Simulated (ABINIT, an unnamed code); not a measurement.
## AlN (P6_3mc): response to strain, field and displacements

How stiff is AlN (P6_3mc), and how do its ions respond?

Program: ABINIT 10.8.3. Level of theory: DFT LDA, scalar-relativistic, plane waves, PseudoDojo norm-conserving pseudopotentials. Results are calculated unless marked as measured.

Most raw output is cut from this account.

The database entry behind the starting cell differs from later determinations by our own check (inner coordinate u about 0.002 short), so it need not match the best structure at ambient conditions.

## 1. The structure

The structure is hexagonal, space group P6_3mc (No. 186). The conventional cell has a = 3.082 Å, b = 3.082 Å, c = 4.934 Å, α = 90.00°, β = 90.00°, γ = 120.00°. Nearest to Al lie 4 N at 1.87 to 1.88 Å. N has 4 Al at 1.87 to 1.88 Å nearest. Farther neighbours and most contacts between anions are not listed.

As a file:

```cif
data_structure
_symmetry_space_group_name_H-M 'P 1'
_symmetry_Int_Tables_number 1
_cell_length_a 3.0823
_cell_length_b 3.0823
_cell_length_c 4.9336
_cell_angle_alpha 90.000
_cell_angle_beta 90.000
_cell_angle_gamma 120.000
_cell_volume 40.59
loop_
_atom_site_label
_atom_site_type_symbol
_atom_site_fract_x
_atom_site_fract_y
_atom_site_fract_z
_atom_site_occupancy
Al1 Al 0.33333 0.66667 0.99902 1
Al2 Al 0.66667 0.33333 0.49902 1
N3 N 0.33333 0.66667 0.38098 1
N4 N 0.66667 0.33333 0.88098 1
```

## 2. Relaxation

Frequencies change by per cents with a per cent of volume, so the structure is first brought to rest at this level of theory.

The starting cell comes from a relaxation made beforehand in the unnamed code (LDA, PseudoDojo NC).

Input file relax.abi:

```
# relaxation
ionmov 2
optcell 2
dilatmx 1.08
ntime 40
tolmxf 1.0d-05
tolvrs 1.0d-14
prtwf 0
prtden 0
chksymtnons 0

# basis, mesh and filling
ecut 36.0
ecutsm 0.5
ngkpt 9 9 4
nshiftk 1
shiftk 0.0 0.0 0.0
istwfk *1
occopt 1
nband 8
nstep 100
diemac 9.0
prtebands 0
prtgsr 0
useylm 1

# cell and atoms
acell 5.824627576 5.824627576 9.323177525
rprim 
    1.0 0.0 0.0
    -0.5 0.8660254038 0.0
    0.0 0.0 1.0
ntypat 2
znucl 13 7
natom 4
typat 1 1 2 2
xred 
    1/3 2/3 -0.0009780458
    2/3 1/3 0.4990219542
    1/3 2/3 0.3809780458
    2/3 1/3 0.8809780458
pp_dirpath "./pseudo"
pseudos "Al.upf, N.upf"
```

The run is started by

```bash
$ OMP_NUM_THREADS=1 mpirun -n 8 abinit relax.abi > relax.log
```

Little changed from the start: no atom moved by 0.005 Å and no cell edge by 0.1 %.

This step gave:

```
volume per atom : 10.15 Å³
pressure        : 2.35e-4 GPa
```

## 3. Ground state

First-order wavefunctions inherit every error of the ground state, hence the very tight tolvrs. ecutsm smooths the kinetic energy at the cutoff, which the strain response needs since the basis changes with the cell.

Input file gs.abi:

```
# ground state
tolvrs 1.0d-16
prtden 1
prtwf 1

# basis, mesh and filling
ecut 36.0
ecutsm 0.5
ngkpt 9 9 4
nshiftk 1
shiftk 0.0 0.0 0.0
istwfk *1
occopt 1
nband 8
nstep 100
diemac 9.0
prtebands 0
prtgsr 0
useylm 1

# cell and atoms
acell 5.824569298 5.824569298 9.323339496
rprim 
    1.0 0.0 0.0
    -0.5 0.8660254038 0.0
    0.0 0.0 1.0
ntypat 2
znucl 13 7
natom 4
typat 1 1 2 2
xred 
    1/3 2/3 -0.0009779783
    2/3 1/3 0.4990220217
    1/3 2/3 0.3809779783
    2/3 1/3 0.8809779783
pp_dirpath "./pseudo"
pseudos "Al.upf, N.upf"
```

The run is started by

```bash
$ OMP_NUM_THREADS=1 mpirun -n 8 abinit gs.abi > gs.log
```

Numbers from this step:

```yaml
pressure: 2.37e-4 GPa
```

The cell stands at 2.4e-4 GPa, close enough for phonons.

## 4. The gap at rest

Empty bands on the ground state's density check that the gap assumed so far is there in this cell.

Input file gap.abi:

```
# empty bands on the ground state's density
iscf -2
getden_filepath "gso_DEN"
tolwfr 1.0d-12
nbdbuf 2
prtwf 0

# basis, mesh and filling
ecut 36.0
ecutsm 0.5
ngkpt 9 9 4
nshiftk 1
shiftk 0.0 0.0 0.0
istwfk *1
occopt 1
nband 12
nstep 100
diemac 9.0
prtebands 0
prtgsr 0
useylm 1

# cell and atoms
acell 5.824569298 5.824569298 9.323339496
rprim 
    1.0 0.0 0.0
    -0.5 0.8660254038 0.0
    0.0 0.0 1.0
ntypat 2
znucl 13 7
natom 4
typat 1 1 2 2
xred 
    1/3 2/3 -0.0009779783
    2/3 1/3 0.4990220217
    1/3 2/3 0.3809779783
    2/3 1/3 0.8809779783
pp_dirpath "./pseudo"
pseudos "Al.upf, N.upf"
```

The run is started by

```bash
$ OMP_NUM_THREADS=1 mpirun -n 8 abinit gap.abi > gap.log
```

Read from the output:

- gap on the k-mesh: 4.490 eV

In this cell the gap on the mesh is 4.5 eV, direct, so fixed occupations hold.

## 5. Linear response at Γ

The derivative of the wavefunctions by k comes first, since the response to a field is built on it; then the field and the displacements that symmetry doesn't supply are solved at q = 0. Strain perturbations add the elastic and piezoelectric tensors.

It reads the wavefunctions written in step 3.

Input file dfpt_gamma.abi:

```
ndtset 2

# common to the responses
getwfk_filepath "gso_WFK"
kptopt 2
nqpt 1
qpt 0.0 0.0 0.0
asr 0
chneut 0

# d/dk
rfelfd1 2
rfdir1 1 1 1
iscf1 -3
tolwfr1 1.0d-20

# displacements, field, strain
rfphon2 1
rfatpol2 1 4
rfdir2 1 1 1
rfelfd2 3
getddk2 1
rfstrs2 3
tolvrs2 1.0d-10
prtwf2 0

# basis, mesh and filling
ecut 36.0
ecutsm 0.5
ngkpt 9 9 4
nshiftk 1
shiftk 0.0 0.0 0.0
istwfk *1
occopt 1
nband 8
nstep 100
diemac 9.0
prtebands 0
prtgsr 0
useylm 1

# cell and atoms
acell 5.824569298 5.824569298 9.323339496
rprim 
    1.0 0.0 0.0
    -0.5 0.8660254038 0.0
    0.0 0.0 1.0
ntypat 2
znucl 13 7
natom 4
typat 1 1 2 2
xred 
    1/3 2/3 -0.0009779783
    2/3 1/3 0.4990220217
    1/3 2/3 0.3809779783
    2/3 1/3 0.8809779783
pp_dirpath "./pseudo"
pseudos "Al.upf, N.upf"
```

The run is started by

```bash
$ OMP_NUM_THREADS=1 mpirun -n 8 abinit dfpt_gamma.abi > dfpt_gamma.log
```

Read from the output:

- miss of the charge sum rule: 0.001372 e
- largest acoustic frequency at the zone centre before the sum rule: -0.38 cm⁻¹
- highest optical zone-centre mode (no LO-TO term): 735.9 cm⁻¹
- lowest optical zone-centre mode: 241.6 cm⁻¹
- mean high-frequency dielectric constant: 4.422
- largest Born charge in size (third of the trace): 2.562 e

Born charge (rows field, columns displacement), before the sum rule (e), principal values of the symmetric part by kind of site:

```
atom  atoms with these values    low  middle   high   mean
 Al1                        2   2.51    2.51   2.67   2.56
  N3                        2  -2.67   -2.51  -2.51  -2.56
```

In full for N3:

```
-2.51  0.00  0.00
 0.00 -2.51  0.00
 0.00  0.00 -2.67
```

High-frequency dielectric tensor:

```
4.35 0.00 0.00
0.00 4.35 0.00
0.00 0.00 4.57
```

The acoustic modes at Γ come out as far as 0.4 cm⁻¹ from zero, where they should vanish, a small numerical error; the Born charges miss their sum rule by 0.0014 e, which is good.

## 6. Zone-centre analysis

anaddb reads the merged derivatives, imposes the acoustic sum rule and charge neutrality, and adds the LO-TO term along chosen directions. Relaxed-ion constants follow from the clamped ones, the internal strain and the force constants.

Input file anaddb.abi:

```
ddb_filepath "gamma_DDB"
output_file "anaddb.abo"
outdata_prefix "anaddb"
asr 1
chneut 1
enunit 2
eivec 1
nph1l 1
qph1l 0.0 0.0 0.0 1.0
dieflag 3
nph2l 3
qph2l 
    1.0 0.0 0.0 0.0
    0.0 0.0 1.0 0.0
    1.0 1.0 1.0 0.0
elaflag 3
instrflag 1
piezoflag 3
```

Input file mrgddb.in:

```
gamma_DDB
merged
2
dfpt_gammao_DS2_DDB
gso_DDB
```

The run is started by

```bash
$ mrgddb < mrgddb.in > mrgddb.log
$ OMP_NUM_THREADS=1 anaddb anaddb.abi > anaddb.log
```

This step gave:

| Item | Value |
| --- | --- |
| mean static dielectric constant | 8.388 |
| highest mode moved by the LO-TO term | 920.2 cm⁻¹ |

No LO-TO term; unit eigenvectors of the mass-weighted matrix, from anaddb's displacements. Modes at Γ, with each element's share of the kinetic energy:

| mode | frequency (cm⁻¹) | Al % | N % |
| --- | --- | --- | --- |
| 1 | 0.0 | 66 | 34 |
| 2 | 0.0 | 66 | 34 |
| 3 | 0.0 | 66 | 34 |
| 4 | 241.6 | 71 | 29 |
| 5 | 241.6 | 71 | 29 |
| 6 | 554.4 | 100 | 0 |
| 7 | 624.6 | 34 | 66 |
| 8 | 672.3 | 29 | 71 |
| 9 | 672.3 | 29 | 71 |
| 10 | 682.9 | 34 | 66 |
| 11 | 682.9 | 34 | 66 |
| 12 | 735.9 | 0 | 100 |

Displacements in mode 5 (241.6 cm⁻¹), the largest set to 1:
```
Al1  1.00  0.00  0.00
Al2 -1.00  0.00  0.00
N3  -0.89  0.00  0.00
N4   0.89  0.00  0.00
```

Displacements in mode 11 (682.9 cm⁻¹), the largest set to 1:
```
Al1  0.52  0.00  0.00
Al2  0.52  0.00  0.00
N3  -1.00  0.00  0.00
N4  -1.00  0.00  0.00
```

Static dielectric tensor (ions relaxed, fixed cell):

```
7.90 0.00 0.00
0.00 7.90 0.00
0.00 0.00 9.37
```

C, clamped ions (GPa):

```
476.7 104.0  63.2   0.0   0.0   0.0
104.0 476.7  63.2   0.0   0.0   0.0
 63.2  63.2 472.9   0.0   0.0   0.0
  0.0   0.0   0.0 132.5   0.0   0.0
  0.0   0.0   0.0   0.0 132.5   0.0
  0.0   0.0   0.0   0.0   0.0 186.4
```

C, relaxed ions (GPa):

```
398.4 141.2 108.5   0.0   0.0   0.0
141.2 398.4 108.5   0.0   0.0   0.0
108.5 108.5 372.7   0.0   0.0   0.0
  0.0   0.0   0.0 116.8   0.0   0.0
  0.0   0.0   0.0   0.0 116.8   0.0
  0.0   0.0   0.0   0.0   0.0 128.6
```

Piezoelectric e, clamped ions (C/m²). Tensor:

```csv
field along,xx,yy,zz,yz,xz,xy
x,0,0,0,0,0.3219,0
y,0,0,0,0.3219,0,0
z,0.2417,0.2417,-0.359,0,0,0
```

Piezoelectric e, relaxed ions (C/m²). Tensor:

```csv
field along,xx,yy,zz,yz,xz,xy
x,0,0,0,0,-0.3809,0
y,0,0,0,-0.3809,0,0
z,-0.6928,-0.6928,1.705,0,0,0
```

The rule moves no optical mode by more than 0.1 cm⁻¹.

## 7. Sum rules set otherwise (asr 0)

Without the rule the raw error of the acoustic modes shows.

Changes to anaddb.abi since step 6:

```diff
@@ -3,4 +3,4 @@
 outdata_prefix "anaddb"
-asr 1
-chneut 1
+asr 0
+chneut 0
 enunit 2
```

mrgddb.in is that of step 6.

Zone-centre frequencies as printed; negative means imaginary. Modes:

```
mode  frequency (cm⁻¹)
   1             -0.38
   2             -0.23
   3             -0.23
   4             241.6
   5             241.6
   6             554.5
   7             624.6
   8             672.3
   9             672.3
  10             682.9
  11             682.9
  12             735.9
```

## 8. The same in the unnamed code

A second program on the same cell, potentials, cutoff and meshes tests the implementation of the phonon response, not its convergence. Its field response is summed in its own way.

This step: DFT LDA, scalar-relativistic, plane waves, PseudoDojo norm-conserving pseudopotentials (unnamed code).

Input file input.yaml:

```yaml
crystal:
  lattice:
    - [3.0822293359, 0.0, 0.0]
    - [-1.541114668, 2.6692889052, 0.0]
    - [0.0, 0.0, 4.933698791]
  atoms:
    - { symbol: Al, position: [0.3333333333, 0.6666666667, -0.0009779783] }
    - { symbol: Al, position: [0.6666666667, 0.3333333333, 0.4990220217] }
    - { symbol: "N", position: [0.3333333333, 0.6666666667, 0.3809779783] }
    - { symbol: "N", position: [0.6666666667, 0.3333333333, 0.8809779783] }
kpoints:
  mp_grid: { grid: [9, 9, 4] }
hamiltonian:
  xc: lda
  pseudopotentials: { kind: nc, accuracy: standard }
scf:
  occupations: { method: fixed }
output:
  eigenvalues: true
basis:
  ecutwfc: 979.61
phonons:
  method: dfpt
  dielectric: true
  rigid_motions: translations
```

The run is started by

```bash
$ dft run input.yaml --threads 8 --pin off --max-ram 16384MiB --backend cpu --events-out ev --progress --plain --runs-dir out
```

Wall time 79 s (8 threads); peak memory 0.92 GiB; 2.3 min of CPU time.

Numbers from this step:

```
gap on the k-mesh                                : 4.491 eV
sum-rule residual before enforcement             : 1.35e-4 eV/Å²
miss of the charge sum rule                      : 0.002230 e
estimated error of the dielectric tensor         : 0.01283
estimated error of the Born charges              : 0.01159 e
mean high-frequency dielectric constant          : 4.420
largest Born charge in size (third of the trace) : 2.563 e
mean static dielectric constant                  : 8.387
highest mode moved by the LO-TO term             : 920.3 cm⁻¹
```

Transverse modes. Infrared lines, with heights relative to the strongest:

```
position (cm⁻¹)  label  IR intensity ((D/Å)²/amu), degenerate modes summed, relative
            242     E2                                                           0.0
            554     B1                                                           0.0
            625     A1                                                            57
            672     E2                                                           0.0
            683     E1                                                           100
            736     B1                                                           0.0
```

The log warns that the force constants on this k mesh are to be taken as unconverged.

## 9. Side by side: ABINIT PseudoDojo and the unnamed code, PseudoDojo

Numbers from this step:

```
root-mean-square difference : 0.03 cm⁻¹
largest difference          : 0.06 cm⁻¹
```

Frequencies side by side, by row:

```csv
q (reciprocal lattice),mode,ABINIT PseudoDojo (cm⁻¹),"unnamed code, PseudoDojo (cm⁻¹)"
0 0 0,1,0,0
0 0 0,2,0,0
0 0 0,3,0,0
0 0 0,4,241.6,241.6
0 0 0,5,241.6,241.6
0 0 0,6,554.5,554.5
0 0 0,7,624.6,624.7
0 0 0,8,672.3,672.3
0 0 0,9,672.3,672.3
0 0 0,10,682.9,682.9
0 0 0,11,682.9,682.9
0 0 0,12,735.9,735.9
```

The two runs side by side. Further quantities:

```
                                                                               quantity  ABINIT PseudoDojo  unnamed, PseudoDojo
                                                                                mean ε∞              4.422                4.42
largest Born charge in size (e; the first before, the second after the charge sum rule)              2.562               2.563
```

At the zone centre the largest difference (acoustic modes at Γ apart) is 0.008 % of the highest mode.

## 10. Finite strains in the unnamed code

Finite strains of the cell give the same constants by another road.

Changes to input.yaml since step 8:

```diff
@@ -18,2 +18,4 @@
 output:
+  forces: true
+  stress: true
   eigenvalues: true
@@ -21,5 +23,3 @@
   ecutwfc: 979.61
-phonons:
-  method: dfpt
-  dielectric: true
-  rigid_motions: translations
+elastic:
+  mode: relaxed_ion
```

Elapsed: 3.5 min, on 8 threads; peak memory 0.49 GiB.

Read from the output:

* pressure: -0.003191 GPa

The Voigt bulk modulus by finite strains is 210.7 GPa.

## 11. The two compared

The two runs side by side. Further quantities:

```
 quantity  ABINIT  unnamed
C11 (GPa)   398.4   399.9
C12 (GPa)   141.2   141.7
C13 (GPa)   108.5   109.9
C22 (GPa)   398.4   399.9
C23 (GPa)   108.5   109.9
C33 (GPa)   372.7   374.4
C44 (GPa)   116.8     118
C55 (GPa)   116.8     118
C66 (GPa)   128.6   129.1
```

## 12. Outcome

* space group after relaxation: P6_3mc
* volume per atom: 10.1 Å³
* highest optical zone-centre mode (no LO-TO term): 735.9 cm⁻¹
* lowest optical zone-centre mode: 241.6 cm⁻¹
* highest mode moved by the LO-TO term: 920.2 cm⁻¹
* mean high-frequency dielectric constant: 4.42
* largest Born charge in size (third of the trace): 2.56 e
* mean static dielectric constant: 8.39
* C11, C33, C44, C12 (relaxed ions): 398.4, 372.7, 116.8, 141.2 GPa
* imaginary optical modes at the zone centre (no q mesh in this session): none
* largest difference from the unnamed code, PseudoDojo: 0.06 cm⁻¹

What this shows: AlN (P6_3mc) has a bulk modulus of 209.6 GPa (Voigt mean, relaxed ions). Its largest piezoelectric constant is 1.7 C/m² in size. At the LDA level the optical modes of AlN (P6_3mc) at the zone centre (no LO-TO term) run from 242 to 736 cm⁻¹. Along the directions run, the highest mode that the macroscopic field moves lies at 920 cm⁻¹. Lattice motion raises the mean dielectric constant from 4.422 to 8.388. Letting the ions relax under strain lowers the stiffness by up to 100 GPa. Strain response and finite strains agree within 0.4 % of the largest constant. The Born charge of Al is 2.562 e against a formal charge of +3, somewhat under it. ABINIT PseudoDojo and the unnamed code, PseudoDojo agree to 0.06 cm⁻¹ (0.008 % of the highest mode compared) on all solved modes but the acoustic ones at Γ, without the LO-TO term. These are harmonic frequencies at zero temperature: anharmonic shifts and linewidths and thermal expansion are left out. The unnamed code warns that the cutoff lies 14 % under the one recommended for these files; agreement at one cutoff is not convergence. The unnamed code's log warns that force constants on this k mesh are to be taken as unconverged, an error that the frequencies of both programs share.

[Host names and launcher messages were left out of these logs when they were recorded.]

[Logs are printed without paths, hosts, clocks, repeated set-up lines and the standing remarks that a program may print on its own settings, such as how far it seeks lower states.]

[Hosts, paths, dates, database ids (printed as entryN), source tags and the programs' standing remarks are cut or masked in the printed files.]
